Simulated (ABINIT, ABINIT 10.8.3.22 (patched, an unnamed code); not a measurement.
**BN (P6_3mc): G0W0 on several meshes in ABINIT**

Aim: the GW shift of BN (P6_3mc) against the k mesh.

Calculated with ABINIT 10.8.3.22 (patched build); PBEsol and many-body steps on it, plane waves.

The database entry behind the starting cell has ideal inner coordinates that were not refined, so it need not match the best structure at ambient conditions.

### Step 1. Set-up

The structure is hexagonal, space group P6_3mc (No. 186). Conventional cell: a = 2.536 Å, b = 2.536 Å, c = 4.199 Å, α = 90.00°, β = 90.00°, γ = 120.00°. Nearest to B lie 4 N at 1.56 to 1.57 Å. Nearest to N lie 4 B at 1.56 to 1.57 Å. Farther neighbours and most contacts between anions are not listed.

The cell and positions come from the Crystallography Open Database and are kept as given unless a step says otherwise. This is not the form that BN usually takes at ambient conditions.

### Step 2. Empty states on the mesh, 3×3×2 mesh, 49 bands

This step: ABINIT 10.8.3.22 (patched build); DFT, PBEsol, plane waves, norm-conserving pseudopotentials.

The sums over transitions need many empty states on a uniform mesh; this step solves for them.

run.abi reads:

```
acell 3*1.0 Angstrom
rprim 
  2.536000000002 -0.000000000000 0.000000000000
  -1.268000000000 2.196240423999 0.000000000000
  0.000000000000 0.000000000000 4.199000000000
ntypat 2
znucl 5 7
natom 4
typat 1 1 2 2
xred 
  0.666666666667 0.333333333333 0.000000000000
  0.333333333333 0.666666666667 0.500000000000
  0.666666666667 0.333333333333 0.375000000000
  0.333333333333 0.666666666667 0.875000000000
pp_dirpath "pseudos"
pseudos "B.upf, N.upf"
ecut 36
ngkpt 3 3 2
nshiftk 1
shiftk 0 0 0
kptopt 1
chksymbreak 0
iscf -2
irdden 1
istwfk *1
nband 49
nbdbuf 4
tolwfr 1e-09
nstep 60
prtvol 0
indata_prefix "in"
outdata_prefix "out"
tmpdata_prefix "tmp"
```

Launch:

```console
$ abinit run.abi > log
```

Numbers of over 12 decimals in the logs are rounded to 6 here.

Log:

```text
.Version 10.8.3.22 of ABINIT. v10.8.2 released Aug 2026.

 Symmetries : space group P6_3 m c (#186); Bravais hP (primitive hexag.)
[... echo of the input left out ...]
== DATASET  1 ==================================================================
-   mpi_nproc: 1, omp_nthreads: -1 (-1 if OMP is not activated)

--- !DatasetInfo
iteration_state: {dtset: 1, }
dimensions: {natom: 4, nkpt: 6, mband: 49, nsppol: 1, nspinor: 1, nspden: 1, mpw: 1677, }
cutoff_energies: {ecut:  36.0, pawecutdg:  -1.0, }
[...]
2.03670    2.03670    2.18134    2.33836    2.37426    2.37426    2.47227    2.48568
   2.48568    2.64172    2.87426    2.87426    2.87988    3.03429    3.03452    3.08974
   3.09382
 prteigrs : prtvol=0 or 1, do not print more k-points.

== END DATASET(S) ==============================================================
================================================================================

 -outvars: echo values of variables after computation  --------
            nband          49
             nkpt           6
          spgroup         186
 [... the other variables as echoed above ...]

 Calculation completed.
```

The job ended after 9.1 s (1 MPI rank of Arm Neoverse V1, shared host; peak memory 0.06 GiB).

This step gave:

| Item | Value |
| --- | --- |
| gap | 5.041 eV |
| k of the valence top | 0, 0, 0 |
| k of the conduction bottom | 0.3333, 0.3333, 0 |
| least direct gap | 8.446 eV |
| k points computed | 6 |
| lowest point of the top converged band, above the valence top | 63.4194 eV |

On this mesh the gap is 5.041 eV.

The density comes from a self-consistent run that is not shown.

### Step 3. Screening, 3×3×2 mesh, 23 bands, screening to 114.3 eV

The RPA dielectric matrix is built and inverted for each q.

This step: RPA screening on PBEsol, plane waves, norm-conserving pseudopotentials.

run.abi, as its differences from that of step 2:

```diff
@@ -22,10 +22,11 @@
 chksymbreak 0
-iscf -2
-irdden 1
 istwfk *1
-nband 49
-nbdbuf 4
-tolwfr 1e-09
-nstep 60
-prtvol 0
+occopt 1
+irdwfk 1
+optdriver 3
+nband 23
+ecuteps 4.2
+inclvkb 2
+awtr 1
+symchi 1
 indata_prefix "in"
```

Launch:

```console
$ abinit run.abi > log
```

Log:

```text
.Version 10.8.3.22 of ABINIT. v10.8.2 released Aug 2026.

 Symmetries : space group P6_3 m c (#186); Bravais hP (primitive hexag.)
[... echo of the input left out ...]
== DATASET  1 ==================================================================
-   mpi_nproc: 1, omp_nthreads: -1 (-1 if OMP is not activated)

--- !DatasetInfo
iteration_state: {dtset: 1, }
dimensions: {natom: 4, nkpt: 6, mband: 23, nsppol: 1, nspinor: 1, nspden: 1, mpw: 1677, }
cutoff_energies: {ecut:  36.0, pawecutdg:  -1.0, }
electrons: {nelect:   1.60000000E+01, charge:   0.00000000E+00, occopt:   1.00000000E+00, tsmear:   1.00000000E-02, }

 SCREENING: Calculation of the susceptibility and dielectric matrices

 Based on a program developped by R.W. Godby, V. Olevano, G. Onida, and L. Reining.
 Incorporated in ABINIT by V. Olevano, G.-M. Rignanese, and M. Torrent.
.Using double precision arithmetic ; gwpc =  8

[... cell and pseudopotentials left out ...]
--------------------------------------------------------------------------------

 ==== K-mesh for the wavefunctions ====
 Number of points in the irreducible wedge :     6
[... list of points left out ...]
 Together with 12 symmetry operations and time-reversal symmetry
 yields    18 points in the full Brillouin Zone.

 ==== Q-mesh for the screening function ====
 Number of points in the irreducible wedge :     6
[... list of points left out ...]
 Together with 12 symmetry operations and time-reversal symmetry
 yields    18 points in the full Brillouin Zone.

 setmesh: FFT mesh size selected  =    15x   15x   30
          total number of points  =         6750

 vcoul_init : cutoff-mode = AUXILIARY_FUNCTION
 q-points for optical limit:   1
     1)      0.000010    0.000020    0.000030

- screening: taking advantage of time-reversal symmetry
- Maximum band index for partially occupied states nbvw = 8
- Remaining bands to be divided among processors   nbcw = 15
- Number of bands treated by each node ~15

 Number of electrons calculated from density =   16.0000; Expected =   16.0000
 average of density, n =  0.101379
 r_s =    1.3304
 omega_plasma =   30.7135 [eV]

 calculating chi0 at frequencies [eV] :
  1    0.000000E+00    0.000000E+00
  2    0.000000E+00    3.071353E+01

--------------------------------------------------------------------------------
  q-point number  1        q = ( 0.000000, 0.000000, 0.000000) [r.l.u.]
--------------------------------------------------------------------------------
[... chi0 elements left out ...]
 For q-point:  0.000010 0.000020 0.000030
  dielectric constant =   5.1957
  dielectric constant without local fields =   5.4719

  Average fulfillment of the sum rule on Im[epsilon] for q-point    1 :     36.85  [%]
[... wings left out ...]
  q-point number  2        q = ( 0.333333, 0.000000, 0.000000) [r.l.u.]
--------------------------------------------------------------------------------
[... chi0 elements left out ...]
  Average fulfillment of the sum rule on Im[epsilon] for q-point    2 :     49.72  [%]

 [... 4 further q-points ...]
```

Elapsed: 2.5 s, on 1 MPI rank; peak memory 0.08 GiB.

Numbers from this step:

| Property | Result |
| --- | --- |
| ε∞ with local fields, on this mesh, along the program's q direction | 5.196 |
| the same without local fields | 5.472 |
| plasma frequency | 30.71 eV |
| plane waves in the screening matrix | 67 |

Local fields lower ε∞ by 5 %. On a Γ-centred mesh this coarse the value itself is usually too large, while a short band sum pulls it down.

### Step 4. 3×3×2

The self-energy is evaluated for the states that the input lists, and the levels follow from it, in one-shot runs by the linearised quasiparticle equation.

This step: G0W0 on PBEsol, plane waves, norm-conserving pseudopotentials.

run.abi, as its differences from that of step 3:

```diff
@@ -25,8 +25,17 @@
 irdwfk 1
-optdriver 3
+optdriver 4
 nband 23
+gwcalctyp 0
+ecutsigx 36
+symsigma 1
+nkptgw 2
+kptgw 
+  0.0000000000 0.0000000000 0.0000000000
+  0.3333333333 0.3333333333 0.0000000000
+bdgw 
+  7 10
+  7 11
 ecuteps 4.2
-inclvkb 2
-awtr 1
-symchi 1
+irdscr 1
+ppmodel 1
 indata_prefix "in"
```

Launch:

```console
$ abinit run.abi > log
```

Log:

```text
.Version 10.8.3.22 of ABINIT. v10.8.2 released Aug 2026.

 Symmetries : space group P6_3 m c (#186); Bravais hP (primitive hexag.)
[... echo of the input left out ...]
== DATASET  1 ==================================================================
-   mpi_nproc: 1, omp_nthreads: -1 (-1 if OMP is not activated)

--- !DatasetInfo
iteration_state: {dtset: 1, }
dimensions: {natom: 4, nkpt: 6, mband: 23, nsppol: 1, nspinor: 1, nspden: 1, mpw: 1677, }
cutoff_energies: {ecut:  36.0, pawecutdg:  -1.0, }
electrons: {nelect:   1.60000000E+01, charge:   0.00000000E+00, occopt:   1.00000000E+00, tsmear:   1.00000000E-02, }

 SIGMA: Calculation of the GW corrections

 Based on a program developped by R.W. Godby, V. Olevano, G. Onida, and L. Reining.
 Incorporated in ABINIT by V. Olevano, G.-M. Rignanese, and M. Torrent.
.Using double precision arithmetic ; gwpc =  8

[... cell and pseudopotentials left out ...]
--------------------------------------------------------------------------------

 ==== K-mesh for the wavefunctions ====
 Number of points in the irreducible wedge :     6
[... list of points left out ...]
 Together with 12 symmetry operations and time-reversal symmetry
 yields    18 points in the full Brillouin Zone.

 ==== Q-mesh for screening function ====
 Number of points in the irreducible wedge :     6
[... list of points left out ...]
 Together with 12 symmetry operations and time-reversal symmetry
 yields    18 points in the full Brillouin Zone.

 vcoul_init : cutoff-mode = AUXILIARY_FUNCTION
 q-points for optical limit:   1
     1)      0.000010    0.000020    0.000030
 setmesh: FFT mesh size selected  =    27x   27x   48
          total number of points  =        34992

 Number of electrons calculated from density =   16.0000; Expected =   16.0000
 average of density, n =  0.101379
 r_s =    1.3304
 omega_plasma =   30.7135 [eV]

 === KS Band Gaps ===
  >>>> For spin  1
   Minimum direct gap =   8.4459 [eV], located at k-point      :   0.0000  0.0000  0.0000
   Fundamental gap    =   5.0411 [eV], Top of valence bands at :   0.0000  0.0000  0.0000
                                       Bottom of conduction at :   0.3333  0.3333  0.0000
 SIGMA fundamental parameters:
 PLASMON POLE MODEL  1
 number of plane-waves for SigmaX                 1677
 number of plane-waves for SigmaC and W             67
 number of plane-waves for wavefunctions          1677
 number of bands                                    23
 number of independent spin polarizations            1
 number of spinorial components                      1
 number of k-points in IBZ                           6
 number of q-points in IBZ                           6
 number of symmetry operations                      12
 number of k-points in BZ                           18
 number of q-points in BZ                           18
 number of frequencies for dSigma/dE                 9
 frequency step for dSigma/dE [eV]                0.25
 number of omega for Sigma on real axis              0
 max omega for Sigma on real axis  [eV]           0.00
 zcut for avoiding poles [eV]                     0.10

 EPSILON^-1 parameters (SCR file):
 dimension of the eps^-1 matrix on file             67
 dimension of the eps^-1 matrix used                67
 number of plane-waves for wavefunctions          1677
 number of bands                                    23
 number of q-points in IBZ                           6
 number of frequencies                               2
 number of real frequencies                          1
 number of imag frequencies                          1

 matrix elements of self-energy operator (all in [eV])

 Perturbative Calculation

--- !SelfEnergy_ee
iteration_state: {dtset: 1, }
kpoint     : [   0.000,    0.000,    0.000, ]
spin       : 1
KS_gap     :    8.446
QP_gap     :   10.570
Delta_QP_KS:    2.124
data: !SigmaeeData |
     Band     E0 <VxcDFT>   SigX SigC(E0)      Z dSigC/dE  Sig(E)    E-E0       E
        7   8.522 -18.525 -22.211   4.009   0.835  -0.197 -18.256   0.269   8.792
        8   8.522 -18.525 -22.211   4.009   0.835  -0.197 -18.256   0.269   8.792
        9  16.968 -13.576  -6.745  -4.027   0.854  -0.171 -11.182   2.393  19.361
       10  16.968 -13.576  -6.745  -4.027   0.854  -0.171 -11.182   2.393  19.361

--- !SelfEnergy_ee
iteration_state: {dtset: 1, }
kpoint     : [   0.333,    0.333,    0.000, ]
spin       : 1
KS_gap     :   10.530
QP_gap     :   12.775
Delta_QP_KS:    2.245
data: !SigmaeeData |
     Band     E0 <VxcDFT>   SigX SigC(E0)      Z dSigC/dE  Sig(E)    E-E0       E
        7   3.033 -16.107 -21.018   4.428   0.823  -0.215 -16.505  -0.397   2.636
        8   3.033 -16.108 -21.018   4.428   0.823  -0.215 -16.505  -0.397   2.636
        9  13.563 -12.056  -6.379  -3.544   0.866  -0.155 -10.208   1.848  15.411
       10  22.069 -15.753  -7.525  -4.823   0.826  -0.210 -12.939   2.814  24.883
       11  22.069 -15.753  -7.525  -4.823   0.826  -0.210 -12.939   2.814  24.883

== END DATASET(S) ==============================================================
================================================================================

 -outvars: echo values of variables after computation  --------
           etotal      0.0000000000E+00
            nband          23
             nkpt           6
          spgroup         186
 [... the other variables as echoed above ...]

 Calculation completed.
```

Elapsed: 2.3 s, on 1 MPI rank; peak memory 0.09 GiB.

Numbers from this step:

- G0W0 gap on the points computed: 6.619 eV
- starting gap on the mesh: 5.041 eV
- k of the valence top: 0, 0, 0
- k of the conduction bottom: 0.3333, 0.3333, 0
- Z at the valence top: 0.835
- Z at the conduction bottom: 0.866
- least direct G0W0 gap on the computed points: 10.57 eV

The gap on the mesh goes from 5.04 eV to 6.62 eV, a correction of +1.58 eV.

### Step 5. Empty states on the mesh, 6×6×4 mesh, 27 bands

This step: DFT, PBEsol, plane waves, norm-conserving pseudopotentials.

run.abi, as its differences from that of step 4:

```diff
@@ -17,3 +17,3 @@
 ecut 36
-ngkpt 3 3 2
+ngkpt 6 6 4
 nshiftk 1
@@ -22,20 +22,10 @@
 chksymbreak 0
+iscf -2
+irdden 1
 istwfk *1
-occopt 1
-irdwfk 1
-optdriver 4
-nband 23
-gwcalctyp 0
-ecutsigx 36
-symsigma 1
-nkptgw 2
-kptgw 
-  0.0000000000 0.0000000000 0.0000000000
-  0.3333333333 0.3333333333 0.0000000000
-bdgw 
-  7 10
-  7 11
-ecuteps 4.2
-irdscr 1
-ppmodel 1
+nband 27
+nbdbuf 4
+tolwfr 1e-09
+nstep 60
+prtvol 0
 indata_prefix "in"
```

Launch:

```console
$ abinit run.abi > log
```

Log:

```text
.Version 10.8.3.22 of ABINIT. v10.8.2 released Aug 2026.

 Symmetries : space group P6_3 m c (#186); Bravais hP (primitive hexag.)
[... echo of the input left out ...]
== DATASET  1 ==================================================================
-   mpi_nproc: 1, omp_nthreads: -1 (-1 if OMP is not activated)

--- !DatasetInfo
iteration_state: {dtset: 1, }
dimensions: {natom: 4, nkpt: 21, mband: 27, nsppol: 1, nspinor: 1, nspden: 1, mpw: 1677, }
cutoff_energies: {ecut:  36.0, pawecutdg:  -1.0, }
[...]
0.62356    0.62356    0.62966    0.66947    0.71368    0.75417    0.75417    0.90747
   1.10630    1.11113    1.11113    1.20263    1.26105    1.28457    1.28457    1.35697
   1.62297    1.62297    1.69826
 prteigrs : prtvol=0 or 1, do not print more k-points.

== END DATASET(S) ==============================================================
================================================================================

 -outvars: echo values of variables after computation  --------
            nband          27
             nkpt          21
          spgroup         186
 [... the other variables as echoed above ...]

 Calculation completed.
```

The job ended after 12 s (1 MPI rank; peak memory 0.07 GiB).

This step gave:

```yaml
gap: 5.041 eV
k_of_the_valence_top: 0, 0, 0
k_of_the_conduction_bottom: 0.3333, 0.3333, 0
least_direct_gap: 8.345 eV
k_points_computed: 21
lowest_point_of_the_top_converged_band_above_the_valence_top: 26.43 eV
```

On this mesh the gap is 5.041 eV.

(Continued in part 2 of 2.)

[Paths, hosts, dates, memory and timing lines, banners, echoed tables and standing remarks are left out of the program output.]

[Logs are printed without paths, hosts, clocks, repeated set-up lines and the standing remarks that a program may print on its own settings, such as how far it seeks lower states.]

[Runs of the session that timed out or met a known fault of the program may be left out.]

[Hosts, paths, dates, database ids (printed as entryN), source tags and the programs' standing remarks are cut or masked in the printed files.]

[G0W0 gaps are taken among the corrected bands and points alone; a level outside them can change the order at an edge.]

[Where the unnamed code stands beside ABINIT at settings called matched, ABINIT's density can come from a denser mesh and the files from another edition; pairs whose starting gaps differed by over 0.03 eV were left out, so agreement reads better than it is.]
